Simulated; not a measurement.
# SiO2: band edges, effective masses and transport

Wanted: the gap, valleys, effective masses and constant-relaxation-time transport of SiO2.

Method: DFT PBEsol, scalar-relativistic, plane waves, PAW; PAW set soft_1.

Report form: the programs' logs are mostly left out.

### 1. Starting point

It takes space group P6_422 (No. 181, hexagonal). The conventional cell has a = 5.061 Å, b = 5.061 Å, c = 5.541 Å, α = 90.00°, β = 90.00°, γ = 120.00°. Si has 4 O at 1.61 Å nearest. Nearest to O lie 2 Si at 1.61 Å. Farther neighbours and most contacts between anions are not listed.

### 2. A first look on a coarse mesh

A cheap first run: it tells metal from semiconductor and sets the mesh and the occupations of what follows.

File input.yaml:

```yaml
crystal:
  lattice:
    - [5.0605222284, 0.0, 0.0]
    - [-2.5302611142, 4.3825408062, 0.0]
    - [0.0, 0.0, 5.54135331]
  atoms:
    - { symbol: Si, position: [0.0, 0.5, 0.33333333] }
    - { symbol: Si, position: [0.5, 0.5, 0.66666667] }
    - { symbol: Si, position: [0.5, 0.0, 0.0] }
    - { symbol: O, position: [0.58278926, 0.79139463, 0.83333333] }
    - { symbol: O, position: [0.79139463, 0.58278926, 0.5] }
    - { symbol: O, position: [0.79139463, 0.20860537, 0.16666667] }
    - { symbol: O, position: [0.41721074, 0.20860537, 0.83333333] }
    - { symbol: O, position: [0.20860537, 0.41721074, 0.5] }
    - { symbol: O, position: [0.20860537, 0.79139463, 0.16666667] }
kpoints:
  mp_grid: { grid: [6, 6, 4] }
hamiltonian:
  xc: pbesol
  pseudopotentials: { kind: paw, paw: { folder: soft_1 }, xc_functional: pbe }
scf:
  occupations: { method: gaussian, width: 0.1 }
output:
  forces: true
  stress: true
  eigenvalues: true
basis:
  ecutwfc: 600.0
```

Run with:

```
dft run input.yaml --threads 4 --pin off --max-ram 16384MiB --backend cpu --events-out ev --progress --plain --runs-dir out
```

Elapsed: 3.2 s, on 4 threads of Arm Neoverse V1, shared host; peak memory 0.48 GiB.

Numbers from this step:

```
free energy                         : -5239.8236 eV
pressure                            : 2.555 GPa
energy per atom                     : -582.2026 eV
volume per atom                     : 13.66 Å³/atom
VBM k                               : 0, -0.5, 0
CBM k                               : 0, 0, 0
gap on the ground-state mesh        : 5.632 eV
direct gap on the ground-state mesh : 5.821 eV
```

Force by atom:

```
atom  x (eV/Å)  y (eV/Å)  z (eV/Å)   size
 Si1     0.000     0.000     0.000  0.000
 Si2     0.000     0.000     0.000  0.000
 Si3     0.000     0.000     0.000  0.000
  O4     0.145     0.084     0.000  0.168
  O5     0.000     0.168     0.000  0.168
  O6     0.145    -0.084     0.000  0.168
  O7    -0.145    -0.084     0.000  0.168
  O8     0.000    -0.168     0.000  0.168
  O9    -0.145     0.084     0.000  0.168
```

The cell starts compressed (2.6 GPa), and the mesh shows a gap of 5.63 eV.

### 3. Relaxing the structure

Gaps and masses hang on the geometry, which is therefore relaxed at this level first.

input.yaml, as its differences from that of step 2:

```diff
@@ -21,3 +21,3 @@
 scf:
-  occupations: { method: gaussian, width: 0.1 }
+  occupations: { method: gaussian, width: 0.02 }
 output:
@@ -28 +28,6 @@
   ecutwfc: 600.0
+relax:
+  adjacent_minimum: "off"
+  f_tol: 0.005
+  max_steps: 80
+  cell: { stress_tol: 0.05 }
```

Run time: 17 s. Hardware: 4 threads; peak memory 0.54 GiB.

Step by step:

```
step  energy less that of the first step (eV)  largest force component (eV/Å)  pressure (GPa)  volume (Å³)
   1                                   0.0000                          0.1676            2.56       122.90
   2                                  -0.0097                          0.1127            1.36       123.66
   3                                  -0.0140                          0.0423            0.00       124.52
   4                                  -0.0147                          0.0021           -0.01       124.31
  5*                                  -0.0149                          0.0020           -0.01       124.31
```

Relaxation steps marked * repeat the geometry before them on a plane-wave basis chosen anew for their cell, so energy and pressure can jump there.

Forces are held to the 12 operations that the run works with; a distortion that breaks them can't arise in this run.

```
conventional cell, symmetrised  before  after  change
                         a (Å)   5.061  5.081  +0.4 %
                         b (Å)   5.061  5.081  +0.4 %
                         c (Å)   5.541  5.559  +0.3 %
              volume (Å³/atom)   13.66  13.81  +1.2 %
```

The relaxed structure:

```cif
data_structure
_symmetry_space_group_name_H-M 'P 1'
_symmetry_Int_Tables_number 1
_cell_length_a 5.0815
_cell_length_b 5.0815
_cell_length_c 5.5591
_cell_angle_alpha 90.000
_cell_angle_beta 90.000
_cell_angle_gamma 120.000
_cell_volume 124.31
loop_
_atom_site_label
_atom_site_type_symbol
_atom_site_fract_x
_atom_site_fract_y
_atom_site_fract_z
_atom_site_occupancy
Si1 Si 0.00000 0.50000 0.33333 1
Si2 Si 0.50000 0.50000 0.66667 1
Si3 Si 0.50000 0.00000 0.00000 1
O4 O 0.58446 0.79223 0.83333 1
O5 O 0.79223 0.58446 0.50000 1
O6 O 0.79223 0.20777 0.16667 1
O7 O 0.41554 0.20777 0.83333 1
O8 O 0.20777 0.41554 0.50000 1
O9 O 0.20777 0.79223 0.16667 1
```

This step gave:

```
free energy                         : -5239.8385 eV
pressure                            : -0.007509 GPa
energy per atom                     : -582.2043 eV
volume per atom                     : 13.81 Å³/atom
gap on the ground-state mesh        : 5.553 eV
direct gap on the ground-state mesh : 5.733 eV
```

The relaxation ends with a largest force component of 0.0020 eV/Å and a pressure of -0.01 GPa.

### 4. Tight relaxation

The runs that follow take small differences, which need a base closer to rest than an ordinary relaxation gives.

File input.yaml:

```yaml
crystal:
  lattice:
    - [5.0814999631, 0.0, 0.0]
    - [-2.5407499815, 4.4007080573, 0.0]
    - [0.0, 0.0, 5.5590827781]
  atoms:
    - { symbol: Si, position: [0.0, 0.5, 0.3333333333] }
    - { symbol: Si, position: [0.5, 0.5, 0.6666666667] }
    - { symbol: Si, position: [0.5, 0.0, 0.0] }
    - { symbol: O, position: [0.5844638917, 0.7922319458, 0.8333333333] }
    - { symbol: O, position: [0.7922319458, 0.5844638917, 0.5] }
    - { symbol: O, position: [0.7922319458, 0.2077680542, 0.1666666667] }
    - { symbol: O, position: [0.4155361083, 0.2077680542, 0.8333333333] }
    - { symbol: O, position: [0.2077680542, 0.4155361083, 0.5] }
    - { symbol: O, position: [0.2077680542, 0.7922319458, 0.1666666667] }
kpoints:
  mp_grid: { grid: [6, 6, 4] }
hamiltonian:
  xc: pbesol
  pseudopotentials: { kind: paw, paw: { folder: soft_1 }, xc_functional: pbe }
scf:
  occupations: { method: fixed }
output:
  forces: true
  stress: true
  eigenvalues: true
  write_density: true
  write_potential: true
  elf: true
  volumetric_format: npy
basis:
  ecutwfc: 600.0
relax:
  adjacent_minimum: "off"
  f_tol: 0.001
  max_steps: 60
  cell: { stress_tol: 0.01 }
```

Wall time 15 s (4 threads); peak memory 0.54 GiB.

Little changed from the start: no atom moved by 0.005 Å and no cell edge by 0.1 %.

This step gave:

```yaml
pressure: -0.002155 GPa
```

ELF in the ac plane at fractional y = 0.208, with atoms of O within 0.2 Å of it. It is the smooth field of the valence electrons, not physical close to the nuclei.

Ten even steps from '_' (0.00) to '@' (0.82), each cell a mean:
```
____::**@@@@@@@@++::--==--..
____--%%@@%%##@@%%--..______
____--##@@**++@@%%--________
____..++@@@@@@@@**::________
....__..++%%%%##--__________
++++--....--==::__________::
##%%##==..______________..==
##@@%%**::________________--
==####++::__________..::....
..::--::________..--**##++..
..______________--##@@@@@@++
==____________..**@@%%##@@%%
++..__________::**@@##++@@@@
++______....::::++@@@@@@@@@@
::____::++####==::++%%@@%%**
```
Columns run along a (5.1 Å), rows up along c (5.6 Å). Atoms in or near the plane, at fractional coordinates: O at (0.79, 0.17), O at (0.42, 0.83).

Valence density in the ac plane at fractional y = 0.208, with atoms of O within 0.2 Å of it. It is the smooth field of the valence electrons, not physical close to the nuclei.

Values in e/Å³, 15 rows by 14 columns, each cell a mean:
```
0.0 0.0 0.0 0.2 0.6 1.4 1.7 1.0 0.4 0.3 0.2 0.2 0.1 0.0
0.0 0.0 0.1 0.4 1.7 4.9 5.5 2.3 0.7 0.2 0.1 0.1 0.0 0.0
0.0 0.0 0.1 0.4 2.1 6.1 6.8 2.6 0.6 0.2 0.1 0.0 0.0 0.0
0.0 0.0 0.1 0.3 1.1 2.8 3.1 1.3 0.4 0.1 0.0 0.0 0.0 0.0
0.0 0.1 0.1 0.2 0.4 0.7 0.7 0.4 0.1 0.1 0.0 0.0 0.0 0.0
0.1 0.2 0.2 0.1 0.1 0.2 0.2 0.1 0.1 0.0 0.0 0.0 0.0 0.1
0.2 0.3 0.3 0.2 0.1 0.1 0.1 0.0 0.0 0.0 0.0 0.0 0.0 0.1
0.3 0.4 0.3 0.2 0.1 0.0 0.0 0.0 0.0 0.0 0.0 0.0 0.1 0.1
0.2 0.2 0.2 0.1 0.0 0.0 0.0 0.0 0.0 0.1 0.1 0.1 0.1 0.1
0.1 0.1 0.1 0.1 0.0 0.0 0.0 0.0 0.1 0.1 0.3 0.4 0.3 0.2
0.1 0.1 0.0 0.0 0.0 0.0 0.0 0.0 0.1 0.5 1.3 1.7 1.1 0.4
0.1 0.0 0.0 0.0 0.0 0.0 0.0 0.1 0.3 1.2 3.9 5.6 3.1 0.7
0.1 0.0 0.0 0.0 0.0 0.0 0.1 0.1 0.4 1.6 5.0 7.2 3.9 0.8
0.1 0.0 0.0 0.0 0.0 0.1 0.1 0.2 0.4 1.0 2.5 3.3 1.8 0.5
0.0 0.0 0.0 0.1 0.1 0.3 0.4 0.3 0.3 0.5 0.7 0.7 0.4 0.2
```
Columns run along a (5.1 Å), rows up along c (5.6 Å). Atoms in or near the plane, at fractional coordinates: O at (0.79, 0.17), O at (0.42, 0.83).

Electrostatic potential energy in the ac plane at fractional y = 0.208, with atoms of O within 0.2 Å of it. With pseudopotentials it is smooth inside the atoms' cores, unlike the true potential.

Ten even steps from '0' (-34 eV) to '9' (10 eV), each cell a mean:
```
99998546678999
99995002788999
99994002899999
99996226999999
99998779999999
99999899999999
99999999999999
99999999999999
99999999999999
99999999999889
99999999986468
99999999961028
99999998850017
99999987762149
99999987667899
```
Columns run along a (5.1 Å; values clipped at the 3rd and 97th percentile), rows up along c (5.6 Å). Atoms in or near the plane, at fractional coordinates: O at (0.79, 0.17), O at (0.42, 0.83).

### 5. Band mesh and path

A mesh of 12×12×8 points at fixed density shows where the extrema lie and feeds the interpolation.

File input.yaml:

```yaml
crystal:
  lattice:
    - [5.080770972, 0.0, 0.0]
    - [-2.540385486, 4.4000767326, 0.0]
    - [0.0, 0.0, 5.5599537168]
  atoms:
    - { symbol: Si, position: [0.0, 0.5, 0.3333333333] }
    - { symbol: Si, position: [0.5, 0.5, 0.6666666667] }
    - { symbol: Si, position: [0.5, 0.0, 0.0] }
    - { symbol: O, position: [0.5845326933, 0.7922663466, 0.8333333333] }
    - { symbol: O, position: [0.7922663466, 0.5845326933, 0.5] }
    - { symbol: O, position: [0.7922663466, 0.2077336534, 0.1666666667] }
    - { symbol: O, position: [0.4154673067, 0.2077336534, 0.8333333333] }
    - { symbol: O, position: [0.2077336534, 0.4154673067, 0.5] }
    - { symbol: O, position: [0.2077336534, 0.7922663466, 0.1666666667] }
kpoints:
  mp_grid: { grid: [6, 6, 4] }
  band_path:
    path:
      - [[0.0, 0.0, 0.0], [0.5, 0.0, 0.0], [0.33333333, 0.33333333, 0.0], [0.0, 0.0, 0.0], [0.0, 0.0, 0.5], [0.5, 0.0, 0.5], [0.33333333, 0.33333333, 0.5], [0.0, 0.0, 0.5]]
      - [[0.5, 0.0, 0.5], [0.5, 0.0, 0.0]]
      - [[0.33333333, 0.33333333, 0.5], [0.33333333, 0.33333333, 0.0]]
    npoints: 8
hamiltonian:
  xc: pbesol
  pseudopotentials: { kind: paw, paw: { folder: soft_1 }, xc_functional: pbe }
scf:
  occupations: { method: gaussian, width: 0.01 }
  n_extra_bands: 15
output:
  eigenvalues: true
  boltztrap: { nscf_kmesh: [12, 12, 8] }
basis:
  ecutwfc: 600.0
checkpoint:
  read: start.run
  write: ck
  compress: false
  write_wavefunctions: false
  write_every: 100000
```

It took 27 s on 4 threads; peak memory 0.71 GiB; 1.8 min of CPU time.

This step gave:

```
free energy : -5239.8387 eV
```

The electronic bands at the labelled points (eV, zero at the Fermi level of the run; v1 is the highest filled band, c1 the lowest empty one):

```
    point     v4     v3     v2     v1    c1    c2    c3    c4
        Γ  -3.77  -3.23  -3.23  -2.96  2.78  6.04  6.04  6.29
  halfway  -3.83  -3.37  -3.12  -2.95  3.58  5.89  6.26  6.50
        M  -3.91  -3.75  -3.12  -2.78  4.81  5.65  6.71  6.73
  halfway  -4.00  -3.50  -3.13  -2.81  5.04  5.72  6.38  6.59
        K  -4.19  -3.25  -3.25  -2.83  5.57  5.57  6.14  6.54
  halfway  -3.73  -3.52  -3.06  -2.95  3.82  6.03  6.07  6.69
        Γ  -3.77  -3.23  -3.23  -2.96  2.78  6.04  6.04  6.29
  halfway  -3.72  -3.26  -2.89  -2.84  3.33  5.74  5.77  6.22
        A  -3.92  -3.07  -2.78  -2.78  4.61  4.61  5.55  6.87
  halfway  -3.81  -3.27  -3.05  -2.94  5.02  5.15  6.16  6.62
        L  -3.68  -3.50  -3.46  -3.11  5.59  6.15  6.38  6.53
  halfway  -3.67  -3.56  -3.48  -3.21  5.55  6.32  6.44  6.72
        H  -3.67  -3.64  -3.43  -3.43  5.55  6.55  6.55  6.76
  halfway  -3.80  -3.32  -3.09  -3.01  5.13  5.32  6.33  6.58
        A  -3.92  -3.07  -2.78  -2.78  4.61  4.61  5.55  6.87
jump to L  -3.68  -3.50  -3.46  -3.11  5.59  6.15  6.38  6.53
  halfway  -3.94  -3.63  -3.22  -2.93  5.10  5.83  6.47  6.93
        M  -3.91  -3.75  -3.12  -2.78  4.81  5.65  6.71  6.73
jump to H  -3.67  -3.64  -3.43  -3.43  5.55  6.55  6.55  6.76
  halfway  -3.92  -3.39  -3.32  -3.02  5.62  5.77  6.40  6.79
        K  -4.19  -3.25  -3.25  -2.83  5.57  5.57  6.14  6.54
```

The path shows an indirect gap of 5.54 eV (valence top between Γ and A, conduction bottom at Γ). The least direct gap is 5.73 eV.

### 6. Search between mesh points

An extremum need not lie on a mesh point. Small steps around each candidate give slope and curvature, and a Newton step moves towards the true extremum.

input.yaml, the sections that differ from step 5:

```yaml
kpoints:
  mp_grid: { grid: [6, 6, 4] }
output:
  eigenvalues: true
  eigenstates:
    kpoints:
      - [0.0, 0.0, 0.375]
      - [0.048112522, -0.024056261, 0.375]
      - [0.0, 0.041666667, 0.375]
      - [0.0, 0.0, 0.427650159]
      - [0.034020691, 0.012452437, 0.375]
      - [0.034020691, -0.046473128, 0.375]
      - [0.034020691, -0.017010345, 0.412229284]
      - [0.034020691, -0.017010345, 0.337770716]
      - [0.0, 0.029462783, 0.412229284]
      - [0.0, 0.029462783, 0.337770716]
      - [-0.048112522, 0.024056261, 0.375]
      - [0.0, -0.041666667, 0.375]
      - [0.0, 0.0, 0.322349841]
      - [-0.034020691, -0.012452437, 0.375]
      - [-0.034020691, 0.046473128, 0.375]
      - [-0.034020691, 0.017010345, 0.337770716]
      - [-0.034020691, 0.017010345, 0.412229284]
      - [0.0, -0.029462783, 0.337770716]
      - [0.0, -0.029462783, 0.412229284]
# crystal, hamiltonian, scf, basis, checkpoint: as in step 5
```

Wall time 7.2 s (4 threads); peak memory 0.51 GiB.

### 7. Search between mesh points

input.yaml, the sections that differ from step 6:

```yaml
output:
  eigenvalues: true
  eigenstates:
    kpoints:
      - [0.0, 0.0, 0.418857663]
      - [0.016037507, -0.008018754, 0.418857663]
      - [0.0, 0.013888889, 0.418857663]
      - [0.0, 0.0, 0.436407716]
      - [0.01134023, 0.004150812, 0.418857663]
      - [0.01134023, -0.015491043, 0.418857663]
      - [0.01134023, -0.005670115, 0.431267424]
      - [0.01134023, -0.005670115, 0.406447901]
      - [0.0, 0.009820928, 0.431267424]
      - [0.0, 0.009820928, 0.406447901]
      - [-0.016037507, 0.008018754, 0.418857663]
      - [0.0, -0.013888889, 0.418857663]
      - [0.0, 0.0, 0.40130761]
      - [-0.01134023, -0.004150812, 0.418857663]
      - [-0.01134023, 0.015491043, 0.418857663]
      - [-0.01134023, 0.005670115, 0.406447901]
      - [-0.01134023, 0.005670115, 0.431267424]
      - [0.0, -0.009820928, 0.406447901]
      - [0.0, -0.009820928, 0.431267424]
# crystal, kpoints, hamiltonian, scf, basis, checkpoint: as in step 6
```

The job ended after 7 s (4 threads; peak memory 0.5 GiB).

### 8. Curvature at the band edges

The curvature is taken from levels at small steps around each extremum, in 13 directions and at two step lengths.

input.yaml, the sections that differ from step 7:

```yaml
output:
  eigenvalues: true
  eigenstates:
    kpoints:
      - [0.0, 0.0, 0.0]
      - [0.006469039, -0.003234519, 0.0]
      - [0.0, 0.005602352, 0.0]
      - [0.0, 0.0, 0.007079153]
      - [0.004574301, 0.00167431, 0.0]
      - [0.004574301, -0.006248611, 0.0]
      - [0.004574301, -0.002287151, 0.005005717]
      - [0.004574301, -0.002287151, -0.005005717]
      [... 151 more points cut here ...]
# crystal, kpoints, hamiltonian, scf, basis, checkpoint: as in step 7
```

It took 33 s on 4 threads; peak memory 0.88 GiB.

Numbers from this step:

```
gap                             : 5.543 eV
least direct gap at the extrema : 5.733 eV
```

Principal masses from central differences at 0.008 and 0.03 1/Å; none where several bands meet, where no mass tensor could be fitted or where the gap at the point is too small for a parabola. Band extrema:

```
      band     point  k1    k2      k3  valleys in the zone  degeneracy  E - E_VBM (eV)  direct gap there (eV)  m1 (m_e)  m2 (m_e)  m3 (m_e)  DOS mass of one valley (m_e)  conductivity mass (m_e)  non-parabolicity (1/eV)
conduction         Γ   0     0       0                    1           1           5.543                  5.733     0.511     0.527     0.527                         0.521                    0.521                        -
   valence  Γ-A 0.85   0     0  0.4233                    2           1               0                  6.948      2.26      3.11      3.11                           2.8                     2.76                        -
   valence         M   0  -0.5       0                    3           1           -0.01                  7.588      1.73      2.59      3.46                           2.5                      2.4                        -
```

Cartesian directions of the cell. Directional masses, by row:

```
      band     point  branch from the edge  offset from the edge (eV)  m along 100 (m_e)  m along 010 (m_e)  m along 001 (m_e)  m along 110 (m_e)  m along 101 (m_e)  m along 011 (m_e)  m along 111 (m_e)
conduction         Γ                     1                          0              0.527              0.527              0.511              0.527              0.519              0.519              0.521
   valence  Γ-A 0.85                     1                          0               3.11               3.11               2.26               3.11               2.62               2.62               2.76
   valence  Γ-A 0.85                     2                       0.04               1.56               1.56                6.6               1.56               2.53               2.53                2.1
   valence         M                     1                          0               3.47               2.58               1.73               2.96                2.3               2.08                2.4
```

Band alignment, in eV, zero at the valence-band maximum:

```
                  energy (eV)
    conduction Γ         5.54
valence Γ-A 0.85         0.00
valence Γ-A 0.85        -0.04
       valence M        -0.01
```

The refined gap is 5.543 eV, 10 meV under the value on the ground-state mesh, which misses an extremum.

[end of part 1 of 2]

[Launcher and loader lines and one remark on files are left out of these logs.]

[Logs are printed without paths, hosts, clocks, repeated set-up lines and the standing remarks that a program may print on its own settings, such as how far it seeks lower states.]

[Hosts, paths, dates, database ids (printed as entryN), source tags and the programs' standing remarks are cut or masked in the printed files.]
